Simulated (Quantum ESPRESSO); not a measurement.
# How the functional moves the magnetism of CuF2

Two starts of CuF2 are run at each rung of the functional.

Main program and level: Quantum ESPRESSO 7.5; LDA with U = 6 eV on Cu d (ortho-atomic projectors); plane waves with GBRV 1.5 LDA potentials, no spin-orbit coupling (settings of the first rung).

**1. Starting point**

It takes space group P2_1/c (No. 14, monoclinic). Conventional cell: a = 3.320 Å, b = 4.540 Å, c = 5.343 Å, α = 90.00°, β = 121.44°, γ = 90.00°. Nearest to Cu lie 6 F at 1.91 to 2.31 Å. Nearest to F lie 3 Cu at 1.91 to 2.31 Å. Farther neighbours and most contacts between anions are not listed.

The cell comes from the Crystallography Open Database.

**2. Rung 1, start ferro ++**

pw.in

```
&CONTROL
  calculation = 'scf'
  prefix = 'pwscf'
  outdir = './tmp'
  pseudo_dir = './pseudo'
  disk_io = 'nowf'
  tprnfor = .true.
  tstress = .true.
/
&SYSTEM
  ibrav = 0
  nat = 6
  ntyp = 2
  ecutwfc = 40
  ecutrho = 280
  nbnd = 45
  occupations = 'smearing'
  smearing = 'fd'
  degauss = 0.00999582
  nspin = 2
  starting_magnetization(1) = 0.0526
  starting_magnetization(2) = 0
/
&ELECTRONS
  conv_thr = 1.2d-08
  electron_maxstep = 150
  mixing_beta = 0.3
/
ATOMIC_SPECIES
Cu     63.5460 cu_lda_v1.2.uspp.F.UPF
F      18.9984 f_lda_v1.4.uspp.F.UPF
CELL_PARAMETERS angstrom
   3.3200000000    0.0000000000    0.0000000000
   0.0000000000    4.5400000000    0.0000000000
  -2.7868682953    0.0000000000    4.5589330534
ATOMIC_POSITIONS crystal
Cu      0.0000000000    0.0000000000    0.0000000000
Cu      0.0000000000    0.5000000000    0.5000000000
F       0.2560000000    0.3000000000    0.3000000000
F       0.7440000000    0.8000000000    0.2000000000
F       0.7440000000    0.7000000000    0.7000000000
F       0.2560000000    0.2000000000    0.8000000000
K_POINTS automatic
8 8 8 0 0 0
HUBBARD {ortho-atomic}
U Cu-3d 6.0000
```

Command:

```sh
$ OMP_NUM_THREADS=1 mpirun -n 4 pw.x -nk 4 -in pw.in > pw.out
```

What it wrote:

```text
Program PWSCF v.7.5 starts

     Message from routine setup:
     using ibrav=0 with symmetry is DISCOURAGED, use correct ibrav instead

     K-points division:     npool     =       4
     Subspace diagonalization in iterative solution of the eigenvalue problem:

     bravais-lattice index     =            0
     lattice parameter (alat)  =       6.2739  a.u.
     unit-cell volume          =     463.7178 (a.u.)^3
     number of atoms/cell      =            6
     number of atomic types    =            2
     number of electrons       =        66.00
     number of Kohn-Sham states=           45
     kinetic-energy cutoff     =      40.0000  Ry
     charge density cutoff     =     280.0000  Ry
     scf convergence threshold =      1.2E-08
     mixing beta               =       0.3000
     number of iterations used =            8  plain     mixing
     Exchange-correlation=  SLA  PZ   NOGX NOGC
                           (   1   1   0   0   0   0   0)
     Hubbard projectors: ortho-atomic
     Hubbard parameters of DFT+U (Dudarev formulation) in eV:
     U(Cu-3d) =  6.0000

     Internal variables: lda_plus_u =T, lda_plus_u_kind = 0

     Internal variables: orbital_resolved =F, hub_pot_fix =F, apply_U = F

     celldm(1)=   6.273891  celldm(2)=   0.000000  celldm(3)=   0.000000
     celldm(4)=   0.000000  celldm(5)=   0.000000  celldm(6)=   0.000000

     crystal axes: (cart. coord. in units of alat)
               a(1) = (   1.000000   0.000000   0.000000 )
               a(2) = (   0.000000   1.367470   0.000000 )
               a(3) = (  -0.839418   0.000000   1.373173 )

     reciprocal axes: (cart. coord. in units 2 pi/alat)
               b(1) = (  1.000000 -0.000000  0.611298 )
               b(2) = (  0.000000  0.731278 -0.000000 )
               b(3) = (  0.000000  0.000000  0.728241 )

     PseudoPot. # 1 for Cu read from file:
     cu_lda_v1.2.uspp.F.UPF
     Pseudo is Ultrasoft + core correction, Zval = 19.0

     PseudoPot. # 2 for F  read from file:
     f_lda_v1.4.uspp.F.UPF
     Pseudo is Ultrasoft, Zval =  7.0

     atomic species   valence    mass     pseudopotential
     Cu               19.00    63.54600     Cu( 1.00)
     F                 7.00    18.99840     F ( 1.00)

     Starting magnetic structure
     atomic species   magnetization
     Cu              0.053
     F               0.000

      4 Sym. Ops., with inversion, found ( 2 have fractional translation)

   Cartesian axes

     site n.     atom                  positions (alat units)
         1        Cu     tau(   1) = (   0.0000000   0.0000000   0.0000000  )
         2        Cu     tau(   2) = (  -0.4197091   0.6837349   0.6865863  )
         3        F      tau(   3) = (   0.0041746   0.4102410   0.4119518  )
         4        F      tau(   4) = (   0.5761164   1.0939759   0.2746345  )
         5        F      tau(   5) = (   0.1564073   0.9572289   0.9612208  )
         6        F      tau(   6) = (  -0.4155345   0.2734940   1.0985381  )

     number of k points=   170  Fermi-Dirac smearing, width (Ry)=  0.0100

     Number of k-points >= 100: set verbosity='high' to print them.

     Dense  grid:    36723 G-vectors     FFT dimensions: (  36,  48,  54)

     Smooth grid:    15901 G-vectors     FFT dimensions: (  25,  36,  48)

     Generating pointlists ...
     new r_m :   0.2369 (alat units)  1.4865 (a.u.) for type    1
     new r_m :   0.2369 (alat units)  1.4865 (a.u.) for type    2

     Initial potential from superposition of free atoms

     starting charge      64.0000, renormalised to      66.0000

     STARTING HUBBARD OCCUPATIONS:

     =================== HUBBARD OCCUPATIONS ===================
     ------------------------ ATOM    1 ------------------------
     Tr[ns(  1)] (up, down, total) =   5.00000  3.00000  8.00000
     Atomic magnetic moment for atom   1 =   2.00000
     [... lines left out ...]
     ------------------------ ATOM    2 ------------------------
     Tr[ns(  2)] (up, down, total) =   5.00000  3.00000  8.00000
     Atomic magnetic moment for atom   2 =   2.00000
     [... lines left out ...]
     Number of occupied Hubbard levels =   16.0000

     Atomic wfc used for Hubbard projectors are orthogonalized

     Starting wfcs are   42 randomized atomic wfcs +    3 random wfcs

     Self-consistent Calculation

     iteration #  1     ecut=    40.00 Ry     beta= 0.30
     Davidson diagonalization with overlap
     ethr =  1.00E-02,  avg # of iterations =  5.5

     =================== HUBBARD OCCUPATIONS ===================
     ------------------------ ATOM    1 ------------------------
     Tr[ns(  1)] (up, down, total) =   4.92622  4.08384  9.01006
     Atomic magnetic moment for atom   1 =   0.84239
     [... lines left out ...]
     ------------------------ ATOM    2 ------------------------
     Tr[ns(  2)] (up, down, total) =   4.92622  4.08384  9.01006
     Atomic magnetic moment for atom   2 =   0.84239
     [... lines left out ...]
     Number of occupied Hubbard levels =   18.0201

     Threshold (ethr) on eigenvalues was too large:
     Diagonalizing with lowered threshold

     Davidson diagonalization with overlap
     ethr =  9.89E-04,  avg # of iterations =  1.1

     total energy              =   -1000.96764323 Ry
     estimated scf accuracy    <       0.73469048 Ry

     total magnetization       =     2.00 Bohr mag/cell
     absolute magnetization    =     2.14 Bohr mag/cell

     iteration #  2     ecut=    40.00 Ry     beta= 0.30
     Davidson diagonalization with overlap
     ethr =  1.11E-03,  avg # of iterations =  2.0

     total energy              =   -1001.17322761 Ry
     estimated scf accuracy    <       0.08059455 Ry

     total magnetization       =     2.00 Bohr mag/cell
     absolute magnetization    =     2.06 Bohr mag/cell

     [... further iterations left out ...]

     iteration # 14     ecut=    40.00 Ry     beta= 0.30
     Davidson diagonalization with overlap
     ethr =  1.12E-10,  avg # of iterations =  2.0

     total energy              =   -1001.17970229 Ry
     estimated scf accuracy    <       0.00000001 Ry

     total magnetization       =     2.00 Bohr mag/cell
     absolute magnetization    =     2.10 Bohr mag/cell

     iteration # 15     ecut=    40.00 Ry     beta= 0.30
     Davidson diagonalization with overlap
     ethr =  1.94E-11,  avg # of iterations =  2.0

     Magnetic moment per site  (integrated on atomic sphere of radius R)
     atom   1 (R=0.237)  charge= 16.2509  magn=  0.8074
     atom   2 (R=0.237)  charge= 16.2509  magn=  0.8074
     atom   3 (R=0.237)  charge=  6.3035  magn=  0.0877
     atom   4 (R=0.237)  charge=  6.3035  magn=  0.0877
     atom   5 (R=0.237)  charge=  6.3035  magn=  0.0877
     atom   6 (R=0.237)  charge=  6.3035  magn=  0.0877

     End of self-consistent calculation

     =================== HUBBARD OCCUPATIONS ===================
     ------------------------ ATOM    1 ------------------------
     Tr[ns(  1)] (up, down, total) =   4.96669  4.15731  9.12400
     Atomic magnetic moment for atom   1 =   0.80938
     [... lines left out ...]
     ------------------------ ATOM    2 ------------------------
     Tr[ns(  2)] (up, down, total) =   4.96669  4.15731  9.12400
     Atomic magnetic moment for atom   2 =   0.80938
     [... lines left out ...]
     Number of occupied Hubbard levels =   18.2480

     Number of k-points >= 100: set verbosity='high' to print the bands.

     the Fermi energy is     5.4644 ev

!    total energy              =   -1001.17970230 Ry
     estimated scf accuracy    <          8.0E-09 Ry
     smearing contrib. (-TS)   =      -0.00000875 Ry
     internal energy E=F+TS    =   -1001.17969355 Ry

     The total energy is F=E-TS. E is the sum of the following terms:
     one-electron contribution =    -791.50846602 Ry
     hartree contribution      =     424.71999319 Ry
     xc contribution           =    -112.88650651 Ry
     ewald contribution        =    -521.60838012 Ry
     Hubbard energy            =       0.10366592 Ry

     total magnetization       =     2.00 Bohr mag/cell
     absolute magnetization    =     2.10 Bohr mag/cell

     convergence has been achieved in  15 iterations

     Forces acting on atoms (cartesian axes, Ry/au):

     atom    1 type  1   force =     0.00000000    0.00000000   -0.00000000
     atom    2 type  1   force =     0.00000000    0.00000000    0.00000000
     atom    3 type  2   force =     0.00463604   -0.00346409   -0.00359366
     atom    4 type  2   force =    -0.00463604   -0.00346409    0.00359366
     atom    5 type  2   force =    -0.00463604    0.00346409    0.00359366
     atom    6 type  2   force =     0.00463604    0.00346409   -0.00359366

     Total force =     0.013625     Total SCF correction =     0.000009

     Computing stress (Cartesian axis) and pressure

          total   stress  (Ry/bohr**3)                   (kbar)     P=      -44.16
  -0.00029805   0.00000000  -0.00000679          -43.84        0.00       -1.00
   0.00000000  -0.00029273   0.00000000            0.00      -43.06        0.00
  -0.00000679   0.00000000  -0.00030989           -1.00        0.00      -45.59

=------------------------------------------------------------------------------=
   JOB DONE.
=------------------------------------------------------------------------------=
```

Run time: 5 min. Hardware: 4 MPI ranks of Intel Xeon Platinum 8259CL at 2.50GHz (Skylake/Cascade Lake), shared host; peak memory 0.99 GiB.

Spin moment in the atom's sphere by atom:

| atom | spin moment in the atom's sphere (μB) |
| --- | --- |
| Cu1 | 0.807 |
| Cu2 | 0.807 |
| F3 | 0.088 |
| F4 | 0.088 |
| F5 | 0.088 |
| F6 | 0.088 |

This step gave:

* magnetization: 2 μB
* final state: ferromagnetic

**3. Rung 1, start antiferro +-**

Edit pw.in of step 2 so:

```diff
@@ -12,6 +12,6 @@
   nat = 6
-  ntyp = 2
+  ntyp = 3
   ecutwfc = 40
   ecutrho = 280
-  nbnd = 45
+  nbnd = 44
   occupations = 'smearing'
@@ -21,3 +21,4 @@
   starting_magnetization(1) = 0.0526
-  starting_magnetization(2) = 0
+  starting_magnetization(2) = -0.0526
+  starting_magnetization(3) = 0
 /
@@ -29,3 +30,4 @@
 ATOMIC_SPECIES
-Cu     63.5460 cu_lda_v1.2.uspp.F.UPF
+Cu1    63.5460 cu_lda_v1.2.uspp.F.UPF
+Cu2    63.5460 cu_lda_v1.2.uspp.F.UPF
 F      18.9984 f_lda_v1.4.uspp.F.UPF
@@ -36,4 +38,4 @@
 ATOMIC_POSITIONS crystal
-Cu      0.0000000000    0.0000000000    0.0000000000
-Cu      0.0000000000    0.5000000000    0.5000000000
+Cu1     0.0000000000    0.0000000000    0.0000000000
+Cu2     0.0000000000    0.5000000000    0.5000000000
 F       0.2560000000    0.3000000000    0.3000000000
@@ -45,2 +47,3 @@
 HUBBARD {ortho-atomic}
-U Cu-3d 6.0000
+U Cu1-3d 6.0000
+U Cu2-3d 6.0000
```

What it wrote:

```text
     [... lines left out ...]
Program PWSCF v.7.5 starts
     [... lines left out ...]
     number of atoms/cell      =            6
     [... lines left out ...]
     number of electrons       =        66.00
     number of Kohn-Sham states=           44
     kinetic-energy cutoff     =      40.0000  Ry
     charge density cutoff     =     280.0000  Ry
     scf convergence threshold =      1.2E-08
     [... lines left out ...]
      2 Sym. Ops., with inversion, found
     [... lines left out ...]
     number of k points=   260  Fermi-Dirac smearing, width (Ry)=  0.0100
     [... lines left out ...]
     iteration # 13     ecut=    40.00 Ry     beta= 0.30
     [... lines left out ...]
     Magnetic moment per site  (integrated on atomic sphere of radius R)
     atom   1 (R=0.237)  charge= 16.2534  magn=  0.7876
     atom   2 (R=0.237)  charge= 16.2543  magn= -0.7875
     atom   3 (R=0.237)  charge=  6.3028  magn=  0.0014
     atom   4 (R=0.237)  charge=  6.3022  magn= -0.0014
     atom   5 (R=0.237)  charge=  6.3028  magn=  0.0014
     atom   6 (R=0.237)  charge=  6.3022  magn= -0.0014
     [... lines left out ...]
     Tr[ns(  1)] (up, down, total) =   4.96163  4.16873  9.13036
     [... lines left out ...]
     Tr[ns(  2)] (up, down, total) =   4.16873  4.96163  9.13036
     [... lines left out ...]
     the Fermi energy is     5.5007 ev
!    total energy              =   -1001.18307927 Ry
     estimated scf accuracy    <       0.00000001 Ry
     smearing contrib. (-TS)   =      -0.00000319 Ry
     [... lines left out ...]
     total magnetization       =    -0.00 Bohr mag/cell
     absolute magnetization    =     1.90 Bohr mag/cell
     convergence has been achieved in  13 iterations
     [... lines left out ...]
     Total force =     0.012779     Total SCF correction =     0.000091
     [... lines left out ...]
          total   stress  (Ry/bohr**3)                   (kbar)     P=      -46.93
     [... lines left out ...]
```

The job ended after 5.9 min (4 MPI ranks; peak memory 1.3 GiB).

Spin moment in the atom's sphere by atom:

| atom | spin moment in the atom's sphere (μB) |
| --- | --- |
| Cu1 | 0.788 |
| Cu2 | -0.787 |
| F3 | 0.001 |
| F4 | -0.001 |
| F5 | 0.001 |
| F6 | -0.001 |

This step gave:

```
magnetization : 0 μB
final state   : antiferromagnetic
```

**4. Rung 2, start ferro ++**

pw.in

```
&CONTROL
  calculation = 'scf'
  prefix = 'pwscf'
  outdir = './tmp'
  pseudo_dir = './pseudo'
  disk_io = 'nowf'
  tprnfor = .true.
  tstress = .true.
/
&SYSTEM
  ibrav = 0
  nat = 6
  ntyp = 2
  ecutwfc = 40
  ecutrho = 280
  nbnd = 45
  occupations = 'smearing'
  smearing = 'fd'
  degauss = 0.00999582
  nspin = 2
  starting_magnetization(1) = 0.0526
  starting_magnetization(2) = 0
/
&ELECTRONS
  conv_thr = 1.2d-08
  electron_maxstep = 150
  mixing_beta = 0.3
/
ATOMIC_SPECIES
Cu     63.5460 cu_pbesol_v1.2.uspp.F.UPF
F      18.9984 f_pbesol_v1.4.uspp.F.UPF
CELL_PARAMETERS angstrom
   3.3200000000    0.0000000000    0.0000000000
   0.0000000000    4.5400000000    0.0000000000
  -2.7868682953    0.0000000000    4.5589330534
ATOMIC_POSITIONS crystal
Cu      0.0000000000    0.0000000000    0.0000000000
Cu      0.0000000000    0.5000000000    0.5000000000
F       0.2560000000    0.3000000000    0.3000000000
F       0.7440000000    0.8000000000    0.2000000000
F       0.7440000000    0.7000000000    0.7000000000
F       0.2560000000    0.2000000000    0.8000000000
K_POINTS automatic
8 8 8 0 0 0
HUBBARD {ortho-atomic}
U Cu-3d 6.0000
```

What it wrote:

```text
     [... lines left out ...]
Program PWSCF v.7.5 starts
     [... lines left out ...]
     number of atoms/cell      =            6
     [... lines left out ...]
     number of electrons       =        66.00
     number of Kohn-Sham states=           45
     kinetic-energy cutoff     =      40.0000  Ry
     charge density cutoff     =     280.0000  Ry
     scf convergence threshold =      1.2E-08
     [... lines left out ...]
      4 Sym. Ops., with inversion, found ( 2 have fractional translation)
     [... lines left out ...]
     number of k points=   170  Fermi-Dirac smearing, width (Ry)=  0.0100
     [... lines left out ...]
     iteration # 18     ecut=    40.00 Ry     beta= 0.30
     [... lines left out ...]
     Magnetic moment per site  (integrated on atomic sphere of radius R)
     atom   1 (R=0.237)  charge= 16.2509  magn=  0.8201
     atom   2 (R=0.237)  charge= 16.2509  magn=  0.8201
     atom   3 (R=0.237)  charge=  6.3228  magn=  0.0817
     atom   4 (R=0.237)  charge=  6.3228  magn=  0.0817
     atom   5 (R=0.237)  charge=  6.3228  magn=  0.0817
     atom   6 (R=0.237)  charge=  6.3228  magn=  0.0817
     [... lines left out ...]
     Tr[ns(  1)] (up, down, total) =   4.96833  4.14504  9.11337
     [... lines left out ...]
     Tr[ns(  2)] (up, down, total) =   4.96833  4.14504  9.11337
     [... lines left out ...]
     the Fermi energy is     5.9045 ev
!    total energy              =   -1000.95379537 Ry
     estimated scf accuracy    <          3.2E-09 Ry
     smearing contrib. (-TS)   =      -0.00000328 Ry
     [... lines left out ...]
     total magnetization       =     2.00 Bohr mag/cell
     absolute magnetization    =     2.11 Bohr mag/cell
     convergence has been achieved in  18 iterations
     [... lines left out ...]
     Total force =     0.020354     Total SCF correction =     0.000021
     [... lines left out ...]
          total   stress  (Ry/bohr**3)                   (kbar)     P=       15.74
     [... lines left out ...]
```

The job ended after 5.1 min (4 MPI ranks; peak memory 0.99 GiB).

Read from the output:

```yaml
magnetization: 2 μB
final_state: ferromagnetic
largest_moment: 0.8201 μB
```

**5. Rung 2, start antiferro +-**

Edit pw.in of step 4 so:

```diff
@@ -12,6 +12,6 @@
   nat = 6
-  ntyp = 2
+  ntyp = 3
   ecutwfc = 40
   ecutrho = 280
-  nbnd = 45
+  nbnd = 44
   occupations = 'smearing'
@@ -21,3 +21,4 @@
   starting_magnetization(1) = 0.0526
-  starting_magnetization(2) = 0
+  starting_magnetization(2) = -0.0526
+  starting_magnetization(3) = 0
 /
@@ -29,3 +30,4 @@
 ATOMIC_SPECIES
-Cu     63.5460 cu_pbesol_v1.2.uspp.F.UPF
+Cu1    63.5460 cu_pbesol_v1.2.uspp.F.UPF
+Cu2    63.5460 cu_pbesol_v1.2.uspp.F.UPF
 F      18.9984 f_pbesol_v1.4.uspp.F.UPF
@@ -36,4 +38,4 @@
 ATOMIC_POSITIONS crystal
-Cu      0.0000000000    0.0000000000    0.0000000000
-Cu      0.0000000000    0.5000000000    0.5000000000
+Cu1     0.0000000000    0.0000000000    0.0000000000
+Cu2     0.0000000000    0.5000000000    0.5000000000
 F       0.2560000000    0.3000000000    0.3000000000
@@ -45,2 +47,3 @@
 HUBBARD {ortho-atomic}
-U Cu-3d 6.0000
+U Cu1-3d 6.0000
+U Cu2-3d 6.0000
```

What it wrote:

```text
     [... lines left out ...]
Program PWSCF v.7.5 starts
     [... lines left out ...]
     number of atoms/cell      =            6
     [... lines left out ...]
     number of electrons       =        66.00
     number of Kohn-Sham states=           44
     kinetic-energy cutoff     =      40.0000  Ry
     charge density cutoff     =     280.0000  Ry
     scf convergence threshold =      1.2E-08
     [... lines left out ...]
      2 Sym. Ops., with inversion, found
     [... lines left out ...]
     number of k points=   260  Fermi-Dirac smearing, width (Ry)=  0.0100
     [... lines left out ...]
     iteration # 16     ecut=    40.00 Ry     beta= 0.30
     [... lines left out ...]
     Magnetic moment per site  (integrated on atomic sphere of radius R)
     atom   1 (R=0.237)  charge= 16.2532  magn=  0.8027
     atom   2 (R=0.237)  charge= 16.2541  magn= -0.8026
     atom   3 (R=0.237)  charge=  6.3221  magn=  0.0012
     atom   4 (R=0.237)  charge=  6.3216  magn= -0.0012
     atom   5 (R=0.237)  charge=  6.3221  magn=  0.0012
     atom   6 (R=0.237)  charge=  6.3216  magn= -0.0012
     [... lines left out ...]
     Tr[ns(  1)] (up, down, total) =   4.96414  4.15518  9.11931
     [... lines left out ...]
     Tr[ns(  2)] (up, down, total) =   4.15518  4.96414  9.11931
     [... lines left out ...]
     the Fermi energy is     5.9441 ev
!    total energy              =   -1000.95686874 Ry
     estimated scf accuracy    <          5.7E-09 Ry
     smearing contrib. (-TS)   =      -0.00000126 Ry
     [... lines left out ...]
     total magnetization       =     0.00 Bohr mag/cell
     absolute magnetization    =     1.93 Bohr mag/cell
     convergence has been achieved in  16 iterations
     [... lines left out ...]
     Total force =     0.017605     Total SCF correction =     0.000036
     [... lines left out ...]
          total   stress  (Ry/bohr**3)                   (kbar)     P=       13.21
     [... lines left out ...]
```

Elapsed: 7 min, on 4 MPI ranks; peak memory 1.3 GiB.

Read from the output:

* magnetization: 0 μB
* final state: antiferromagnetic
* largest moment: 0.8027 μB

(Part 1 of 3 ends here.)

[Logs and program files are shortened in this print: banners, set-up blocks, solver, clock and traceback lines can be left out without a mark of their own.]

[Logs are printed without paths, hosts, clocks, repeated set-up lines and the standing remarks that a program may print on its own settings, such as how far it seeks lower states.]

[Hosts, paths, dates, database ids (printed as entryN), source tags and the programs' standing remarks are cut or masked in the printed files.]

[Where a cell is said to come from a database of computed structures, the database is the Materials Project.]
